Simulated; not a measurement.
# The hydrogen interstitial H_i (antibonding, by C) in SiC (F-43m) at charge +1, part 2 of 2

Aim: the structure, spin and electronic states of H_i (antibonding, by C) in SiC (F-43m) with charge +1. The model is a cell of 54 host atoms with 1 H put in.

Plane-wave PAW DFT, r2SCAN; relaxation and single points of a defect supercell at fixed charge in a uniform background.

So far: Set-up; Relaxing the atoms, r2SCAN.

**3. Single point**

Level of this step: plane-wave PAW DFT, r2SCAN; single point of a charged defect supercell on the structure relaxed with r2SCAN; PAW set soft_1.

This run also reports how far each state near the gap is spread.

Contents of qp1.point/input.yaml:

```yaml
crystal:
  checkpoint: "../qp1.relax.run"
  host: checkpoint
total_charge: 1
basis:
  ecutwfc: 500
  xc_grid: 2
hamiltonian:
  xc: r2scan
  pseudopotentials: { kind: paw, paw: { folder: soft_1 } }
kpoints:
  mp_grid: { grid: [2, 2, 2], shift: [0.5, 0.5, 0.5] }
scf:
  occupations: { method: fixed }
  max_iter: 60
output:
  forces: true
  eigenvalues: true
  charged_corrections:
    epsilon: 7.06
    static_epsilon: 10.43
    defect_position: [0.465256, 0.465256, 0.2709]
  eigenstates: { localisation: true }
  populations: true
  band_densities: [{ bands: [v1, v1] }, { bands: [c1, c1] }]
  write_density: true
  write_potential: true
  volumetric_format: npy
checkpoint:
  read: "../qp1.relax.run"
  write: "../qp1.point.run"
  compress: false
  write_wavefunctions: false
  write_every: 100000
```

On the command line:

```console
$ dft run input.yaml --threads 4 --pin off --max-ram 7536MiB --backend cpu --events-out ev --progress --plain --runs-dir out
```

Numbers of over 12 decimals in the logs are rounded to 6 here.

Output:

```text
[...]
crystal.checkpoint: the structure is that of <dir>, a `relax` run, at its step 15: its result, under r2scan at a charge of 1 e; 55 atoms read, 0 with a starting moment; crystal.structure_sha256 for this input is
[...]
Crystal: 55 atoms, lattice volume = 558.142 Å³
Basis set: ecut = 500 eV, 14163 PW (Γ), exchange–correlation on 144×144×144 points (8 copies of the dense FFT grid, shifted against one another)
Bands: 163, of which v1, the nominal top of the filled ones, is band 108 counted from 1 (107 counted from 0)
Symmetry: 1 space group operations
[...]
k-points: 4 of 8 (time reversal used)
[...]
SCF iter   1: F=—  HF=-24090.429602 eV  |F-HF|=—  |Δ(HF+E_count)|=         —  Δρ=1.40e-6  dr2=8.02e-9  dr2_τ=3.14e-10  ethr=1.18e-11  ⟨swp⟩=3.0  Hψ=1526  notcnv=0
[...]
SCF iter   2: F=-24090.429602 eV  HF=-24090.429602 eV  |F-HF|=2.63e-9  |Δ(HF+E_count)|=   4.34e-9  Δρ=8.77e-7  dr2=3.26e-9  dr2_τ=7.79e-11  ethr=3.71e-12  ⟨swp⟩=7.0  Hψ=3132  notcnv=0
SCF 1 converged in 2 iterations: F = -24090.429602 eV  dr2 = 3.26e-9
[...]
SCF converged after 2 iterations
Free energy (F): -24090.429602 eV
[...]
Internal energy: -24090.429602 eV  (E = F + TS)
E sigma→0 (E₀):  -24090.429602 eV
Fermi energy:    9.295088 eV
[...]
--- Forces (eV/Å), atoms counted from 1 ---
  atom   1  Si    -0.00023871    -0.00049999     0.00008961
  atom   2  C      0.00013404     0.00026710    -0.00037136
  [... 23 atoms left out ...]
  atom  26  C     -0.00101628    -0.00075974    -0.00113799
  atom  27  Si     0.00004957     0.00126147     0.00023960
  atom  28  C      0.00151428    -0.00115548     0.00156534
  [... 3 atoms left out ...]
  atom  32  C     -0.00036070     0.00117956    -0.00128553
  atom  33  Si     0.00097642     0.00332971     0.00131433
  [... 9 atoms left out ...]
  atom  43  Si     0.00036124     0.00005665     0.00083393
  atom  44  C      0.00026585     0.00001207    -0.00029336
  atom  45  Si     0.00279438     0.00017319     0.00063405
  [... 3 atoms left out ...]
  atom  49  Si    -0.00022112    -0.00082255     0.00010598
  [... 5 atoms left out ...]
  atom  55  H     -0.00039149     0.00028041    -0.00377381
  max |Σ_I F_I| component: 1.84e-3 eV/Å
--- Charged-cell corrections in eV (Makov–Payne, q = +1.000 e, ε = 7.060 of the electrons, 10.430 with the ions) ---
[...]
E_corr1          = +0.357746  (monopole, q²α_M/2εL)
  F Makov-Payne    = n/a  (the rows are of the electrons' constant alone; dft place-levels tells what screens the charge)
[...]
--- Band table (eV) ---
[...]
[... further k-points left out ...]
--- Löwdin populations: 55 sites ---
  site symbol       q [e]
     0     Si      2.9347
     1      C      4.9629
  [... 23 atoms left out ...]
    25      C      4.9647
    26     Si      2.8948
    27      C      4.9375
  [... 3 atoms left out ...]
    31      C      4.9659
    32     Si      2.9111
  [... 9 atoms left out ...]
    42     Si      2.9453
    43      C      4.9657
    44     Si      2.9214
  [... 3 atoms left out ...]
    48     Si      2.9435
  [... 5 atoms left out ...]
    54      H      0.7154
  spilling = 0.010075 (of n_electrons = 216.000000)
--- Band densities, each state counted as filled ---
  window                                       electrons  max residual (eV)  cut levels
  bands: [v1, v1]                               2.000000            8.8e-10           0
  bands: [c1, c1]                               2.000000             6.6e-5           0
```

Wall time 19 s (4 threads of Arm Neoverse V2, shared host); peak memory 2.3 GiB.

States next to the filling edge at the first k-point, on the run's own zero (eigenstates.tsv). The participation number counts the atoms that a state is spread over, of 55; bands count from 0.

```
spin  band  energy (eV)  occupation  participation  largest share on  share
both   102        8.558        2.00           38.1               C40   0.04
both   103        8.658        2.00           39.8                C2   0.04
both   104        8.744        2.00           41.7                C6   0.04
both   105        8.759        2.00           42.6                C2   0.04
both   106        9.276        2.00           38.8               C42   0.04
both   107        9.295        2.00           39.7               C50   0.04
both   108       12.163        0.00           48.5              Si27   0.04
both   109       12.259        0.00           50.1              Si29   0.04
both   110       12.276        0.00           51.0              Si29   0.03
both   111       12.869        0.00           42.4              Si29   0.06
both   112       12.980        0.00           51.9              Si29   0.03
```

Under r2SCAN at the first k-point of a 2×2×2 shifted mesh, the highest filled state is spread over 40 of 55 atoms, and the lowest empty one, 2.87 eV above it, is spread over 49 of 55 atoms.

Löwdin populations of the atoms near the centre, and their excess over far atoms of the same element, which can also hold differences between inequivalent host sites (the log counts sites from 0):

```
atom  distance from the centre (Å)  electrons  excess
 H55                          0.22      0.715       -
 C28                          1.05      4.938  -0.025
Si45                          1.93      2.921  -0.012
Si33                          1.95      2.911  -0.023
Si27                          1.98      2.895  -0.039
 C44                          2.27      4.966   0.003
 C26                          2.27      4.965   0.002
 C32                          2.28      4.966   0.003
```

Smooth density of the highest filled band in the ac plane at fractional y = 0.465, through the centre, with atoms of C and H within 0.45 Å of it.

Ten steps, logarithmic in the rise over the least value, from '0' (0.00 × 1e-2 Å⁻³) to '9' (3.78 × 1e-2 Å⁻³), each cell a mean:
```
34565431123444310234554311
11233321111122211211233211
32001113331000023431000023
54200024553100035653000135
77400025786200036885100136
89731015799521025898421036
79964213689864214799753214
57876421357765412468765312
24555431134555420234554311
11233321111233211111233211
32001111220001123431000123
54100013442000025653000135
76300014665200035775100136
88732013688521025898421025
79874202478753114689753114
46876411245654202468865312
23555421123454211235554311
21233212221333112212233212
42000013431011123431000134
64200024653000035653000146
87400025786200036785100147
99732114799532125898421146
89975313689864214799753125
57876521356765412467765313
```
Columns run along a (9.2 Å), rows up along c (9.2 Å). Atoms in or near the plane, at fractional coordinates: C at (0.08, 0.08), C at (0.08, 0.42), C at (0.08, 0.75), C at (0.42, 0.08), C at (0.42, 0.41), C at (0.42, 0.75), C at (0.75, 0.08), C at (0.75, 0.42), C at (0.75, 0.75), H at (0.44, 0.27).

Smooth density of the lowest empty band in the ac plane at fractional y = 0.465, through the centre, with atoms of C and H within 0.45 Å of it.

Ten steps, logarithmic in the rise over the least value, from '0' (0.01 × 1e-2 Å⁻³) to '9' (1.13 × 1e-2 Å⁻³), each cell a mean:
```
87546789876457999975467999
97513688886325799975136899
87511467876303578875104678
77520135776400246765201357
77641003688630003677520025
68864323689864333678753334
67776665678876666678876666
76677777766667888766777788
86446788875446899864456899
87414678875225789975125799
87512467775324678875213678
87521335676422457776301357
88742213688631224677521025
78865432689864333578864445
88887665589986566678887777
88777787678987777777887888
87556788877876788865567899
86413678887654678864125789
86412467886532567764103578
76411235776420246775201256
77641003677531004677520015
68874323678765543578754444
77887666677887777667876777
87677788777778999876778898
```
Columns run along a (9.2 Å), rows up along c (9.2 Å). Atoms in or near the plane, at fractional coordinates: C at (0.08, 0.08), C at (0.08, 0.42), C at (0.08, 0.75), C at (0.42, 0.08), C at (0.42, 0.41), C at (0.42, 0.75), C at (0.75, 0.08), C at (0.75, 0.42), C at (0.75, 0.75), H at (0.44, 0.27).

Valence density in the ac plane at fractional y = 0.465, through the centre, with atoms of C and H within 0.45 Å of it. It is the smooth field of the valence electrons, not physical close to the nuclei.

Values in e/Å³, 13 rows by 16 columns, each cell a mean:
```
0.3 0.4 0.4 0.3 0.2 0.2 0.3 0.3 0.3 0.2 0.2 0.3 0.4 0.3 0.2 0.2
0.3 0.2 0.1 0.1 0.2 0.3 0.2 0.1 0.1 0.2 0.3 0.3 0.1 0.1 0.1 0.3
1.0 0.8 0.2 0.1 0.3 0.8 0.9 0.4 0.1 0.2 0.6 1.1 0.6 0.2 0.1 0.4
1.1 1.5 0.8 0.3 0.3 0.8 1.5 1.1 0.4 0.2 0.5 1.3 1.3 0.5 0.2 0.3
0.4 0.6 0.6 0.3 0.2 0.3 0.6 0.6 0.4 0.2 0.3 0.5 0.6 0.5 0.3 0.2
0.3 0.2 0.1 0.1 0.2 0.2 0.2 0.1 0.1 0.2 0.3 0.2 0.1 0.1 0.2 0.3
0.8 0.5 0.1 0.1 0.2 0.6 0.6 0.2 0.1 0.2 0.5 0.7 0.3 0.1 0.1 0.4
1.3 1.4 0.6 0.2 0.2 0.8 1.5 0.9 0.3 0.2 0.6 1.5 1.2 0.4 0.2 0.4
0.6 1.0 0.7 0.3 0.2 0.4 1.3 1.3 0.5 0.2 0.3 0.7 1.0 0.6 0.3 0.3
0.2 0.2 0.2 0.2 0.2 0.2 0.6 1.1 0.4 0.2 0.2 0.2 0.2 0.2 0.2 0.2
0.5 0.3 0.1 0.1 0.2 0.5 0.4 0.2 0.1 0.2 0.4 0.5 0.2 0.1 0.1 0.3
1.2 1.1 0.4 0.1 0.3 0.9 1.3 0.6 0.2 0.2 0.6 1.3 0.9 0.3 0.1 0.4
0.8 1.3 0.8 0.3 0.2 0.6 1.2 1.0 0.4 0.2 0.4 1.1 1.3 0.6 0.2 0.3
```
Columns run along a (9.2 Å), rows up along c (9.2 Å). Atoms in or near the plane, at fractional coordinates: C at (0.08, 0.08), C at (0.08, 0.42), C at (0.08, 0.75), C at (0.42, 0.08), C at (0.42, 0.41), C at (0.42, 0.75), C at (0.75, 0.08), C at (0.75, 0.42), C at (0.75, 0.75), H at (0.44, 0.27).

**4. A variation**

The first relaxation is repeated from undisplaced atoms, with a change in its input.

Contents of qp1.try0/input.yaml:

```yaml
crystal:
  lattice:
    - [0.0, 2.17829624, 2.17829624]
    - [2.17829624, 0.0, 2.17829624]
    - [2.17829624, 2.17829624, 0.0]
  atoms:
    - { symbol: Si, position: [0.0, 0.0, 0.0] }
    - { symbol: C, position: [0.25, 0.25, 0.25] }
  supercell: [3, 3, 3]
  defects:
    - { interstitial: { symbol: H, position: [0.465256, 0.465256, 0.2709] } }
total_charge: 1
basis:
  ecutwfc: 500
  xc_grid: 2
hamiltonian:
  xc: r2scan
  pseudopotentials: { kind: paw, paw: { folder: soft_1 } }
kpoints:
  mp_grid: { grid: [2, 2, 2], shift: [0.5, 0.5, 0.5] }
scf:
  occupations: { method: fermi_dirac, width: 0.01 }
  max_iter: 60
output:
  forces: true
  charged_corrections:
    epsilon: 7.06
    static_epsilon: 10.43
    defect_position: [0.465256, 0.465256, 0.2709]
relax:
  f_tol: 0.02
  max_steps: 40
  escape_saddle: false
```

Output:

```text
[...]
Warning: the atoms were moved onto the symmetric positions of the space group found under crystal.symmetry.tolerance 1.0e-5 (fractional; [...]
Warning: crystal.symmetry: narrowed to the stabiliser of the k-point mesh — unitary ops 6 → 2; [...]
[...]
Crystal: 55 atoms, lattice volume = 558.142 Å³
Basis set: ecut = 500 eV, 14163 PW (Γ), exchange–correlation on 144×144×144 points (8 copies of the dense FFT grid, shifted against one another)
Bands: 163, of which v1, the nominal top of the filled ones, is band 108 counted from 1 (107 counted from 0)
Symmetry: 2 space group operations
k-points: 3 of 8 (time reversal used)
[...]
SCF iter   1: F=—  HF=-24121.119899 eV  |F-HF|=—  |Δ(HF+E_count)|=         —  Δρ=1.36e-1  dr2=1.27e2  dr2_τ=1.42e1  ethr=3.10e-3  ⟨swp⟩=6.0  Hψ=2258  notcnv=0  defer=87
[...]
SCF iter   3: F=—  HF=-24089.512662 eV  |F-HF|=—  |Δ(HF+E_count)|=   7.06e-1  Δρ=1.90e-2  dr2=1.33e0  dr2_τ=4.50e-2  ethr=3.10e-3  ⟨swp⟩=3.0  Hψ=771  notcnv=0  defer=31
automatic band count: iteration 3 solves 125 bands in place of 163: the levels show a gap, and the empty bands left out lie too high to hold charge; the band table lists the bands solved (type scf.n_extra_bands for more)
SCF iter   4: F=—  HF=-24089.770866 eV  |F-HF|=—  |Δ(HF+E_count)|=   2.58e-1  Δρ=1.63e-3  dr2=9.42e-3  dr2_τ=1.34e-3  ethr=6.17e-4  ⟨swp⟩=3.0  Hψ=688  notcnv=0  defer=31
[...]
SCF iter   7: F=-24089.772791 eV  HF=-24089.772791 eV  |F-HF|=6.30e-8  |Δ(HF+E_count)|=   2.56e-6  Δρ=2.64e-5  dr2=3.13e-6  dr2_τ=2.70e-7  ethr=4.63e-9  ⟨swp⟩=5.3  Hψ=1603  notcnv=0
SCF 1 converged in 7 iterations: F = -24089.772791 eV  dr2 = 3.13e-6
[...]
relax step   1: F+E_penalty+E_count = -24089.77279116 eV  Δ(F+E_penalty+E_count) = +0.000e0 eV  max|allowed force component| = 2.928e0 eV/Å  Δτ_max = 0.0000 Å  (7 SCF iters, dr2 threshold 1.00e-5 eV, accepted)
[...]
relax step   2: F+E_penalty+E_count = -24090.35891197 eV  Δ(F+E_penalty+E_count) = -5.861e-1 eV  max|allowed force component| = 8.426e-1 eV/Å  Δτ_max = 0.0798 Å  (4 SCF iters, dr2 threshold 1.00e-4 eV, accepted)
[...]
relax step   5: F+E_penalty+E_count = -24090.42396369 eV  Δ(F+E_penalty+E_count) = -1.039e-4 eV  max|allowed force component| = 1.685e-2 eV/Å  Δτ_max = 0.0046 Å  (4 SCF iters, accepted)
NSCF: frozen V_eff on 3 k-points
[...]
SCF 6 converged in 2 iterations: F = -24090.423964 eV  dr2 = 8.80e-9
[...]
SCF converged after 2 iterations
Free energy (F): -24090.423964 eV
[...]
Internal energy: -24090.423964 eV  (E = F + TS)
E sigma→0 (E₀):  -24090.423964 eV
Fermi energy:    10.444209 eV
[...]
--- Forces (eV/Å), atoms counted from 1 ---
  atom   1  Si     0.00028483     0.00028483     0.00308512
  atom   2  C     -0.00073365    -0.00073365    -0.00453438
  [... 23 atoms left out ...]
  atom  26  C     -0.01202062    -0.01202062    -0.01611454
  atom  27  Si     0.00416901     0.00416901     0.01342070
  atom  28  C      0.00802427     0.00802427     0.00277172
  [... 2 atoms left out ...]
  atom  31  Si     0.00148164    -0.00015977     0.00089566
  atom  32  C      0.01162644    -0.00458646     0.00506250
  atom  33  Si    -0.00037183     0.00597109     0.00341348
  [... 10 atoms left out ...]
  atom  44  C     -0.00458646     0.01162644     0.00506250
  atom  45  Si     0.00597109    -0.00037183     0.00341348
  [... 3 atoms left out ...]
  atom  49  Si     0.00124299     0.00124299    -0.00279516
  [... 5 atoms left out ...]
  atom  55  H      0.00208816     0.00208816    -0.01689039
  max |Σ_I F_I| component: 1.10e-3 eV/Å
--- Charged-cell corrections in eV (Makov–Payne, q = +1.000 e, ε = 10.430) ---
[...]
E_corr1          = +0.242156  (monopole, q²α_M/2εL)
[...]
--- Band table (eV) ---
[...]
[... further k-points left out ...]
--- Relaxed structure (5 steps of the walk, 5 accepted, 0 SCFs on fresh bases) ---
  F+E_penalty+E_count = -24090.42396369 eV   max|allowed force component| = 1.685e-2 eV/Å
  atoms:
    - { symbol: Si, position: [-0.000244, -0.000244, 0.000199] }
    - { symbol: C, position: [0.083587, 0.083587, 0.082681] }
    [... 23 atoms left out ...]
    - { symbol: C, position: [0.415925, 0.415925, 0.084413] }
    - { symbol: Si, position: [0.326127, 0.326127, 0.334057] }
    - { symbol: C, position: [0.419316, 0.419316, 0.408834] }
    [... 2 atoms left out ...]
    - { symbol: Si, position: [0.331528, 0.667344, 0.000467] }
    - { symbol: C, position: [0.415924, 0.750580, 0.084298] }
    - { symbol: Si, position: [0.326343, 0.680075, 0.333965] }
    [... 10 atoms left out ...]
    - { symbol: C, position: [0.750580, 0.415924, 0.084298] }
    - { symbol: Si, position: [0.680075, 0.326343, 0.333965] }
    [... 3 atoms left out ...]
    - { symbol: Si, position: [0.667349, 0.667349, 0.000434] }
    [... 5 atoms left out ...]
    - { symbol: H, position: [0.467632, 0.467632, 0.262266] }
```

It took 69 s on 4 threads; peak memory 2 GiB; 4.5 min of CPU time.

The change under test: symmetric start. Keys that steer the run, such as step limits, occupations and the start, can differ too, as the input shows.

Step by step:

```
step  energy less that of the first step (eV)  largest force component (eV/Å)
   1                                   0.0000                          2.9276
   2                                  -0.5861                          0.8426
   3                                  -0.6486                          0.0861
   4                                  -0.6511                          0.0295
   5                                  -0.6512                          0.0168
```

The atoms that moved most (Å):

```
atom      dx      dy      dz  length
Si27  -0.042  -0.042  -0.094   0.112
Si33   0.092  -0.042   0.042   0.109
Si45  -0.042   0.092   0.042   0.109
 H55  -0.041  -0.041   0.031   0.066
 C28  -0.034  -0.034   0.035   0.059
 C12  -0.014  -0.009   0.014   0.022
 C24  -0.009  -0.014   0.014   0.022
Si29   0.013   0.013  -0.013   0.022
```

With the change (symmetric start) the relaxation ends 0.006 eV above the first, level with it.

From the caveats of place-levels on the r2SCAN run of this state at a 2×2×2 shifted mesh, each cut to its opening words:

- charge +1: it parts from the run at its places by a charge that spreads by about 3 Å along one vector (1.3 Å or more is wide), by its potential at epsilon 7.06, taken for [...]

The relaxation ends 12 meV an atom lower, with a largest force component of 0.017 eV/Å.

**5. Results**

```
charge                                                                 : +1
total moment                                                           : none, the run has no spin polarisation
energy gained in the first finished relaxation of this state as set up : 2.39 eV, from the start as set up
largest displacement from the places given at the start                : 0.22 Å
neighbours of H55                                                      : C 1.11, Si 1.81, Si 1.97, C 2.11, Si 2.12, C 2.27 Å
highest filled state at the first k-point                              : spread over 40 of 55 atoms
lowest empty state at the first k-point                                : 2.87 eV above it, spread over 49 of 55 atoms
```

What this shows: At charge +1 the cell relaxes by 2.39 eV from its start (a figure that depends in part on that start) in its first finished relaxation; after the last one (r2SCAN) atoms stand up to 0.22 Å from the places given at the start; at the first k-point the highest filled state is spread over 40 of 55 atoms and the lowest empty one lies 2.87 eV above it. place-levels (r2SCAN) holds charge +1 at 0 μB, and puts (+1/0) at 1.80 eV (with band filling) (no change of the lowest state) above the valence top, with a gap of 1.71 eV. The energy fell by 2.390 eV from the randomly displaced start; against the sites as typed, H55 ends farthest off, by 0.22 Å, once the mean shift is taken out. Against a neutral run at the same places, place-levels reads the difference in charge as wide (3.05 Å where it is widest against the cell, wide from 1.31 Å); the carrier so read can be that of either run. With the change (symmetric start) the relaxation ends 0.006 eV above the first, level with it. What this leaves open: r2SCAN makes the gap too small and tends to spread out bound carriers.

[Logs are printed without paths, hosts, clocks, repeated set-up lines and the standing remarks that a program may print on its own settings, such as how far it seeks lower states.]

[Hosts, paths, dates, database ids (printed as entryN), source tags and the programs' standing remarks are cut or masked in the printed files.]

[A defect's name tells the site on which it was built; relaxed atoms can leave that site.]

[For some hosts the program warned that the k-mesh of the response run may be too coarse for force constants and the static dielectric constant; such warnings are not shown here.]
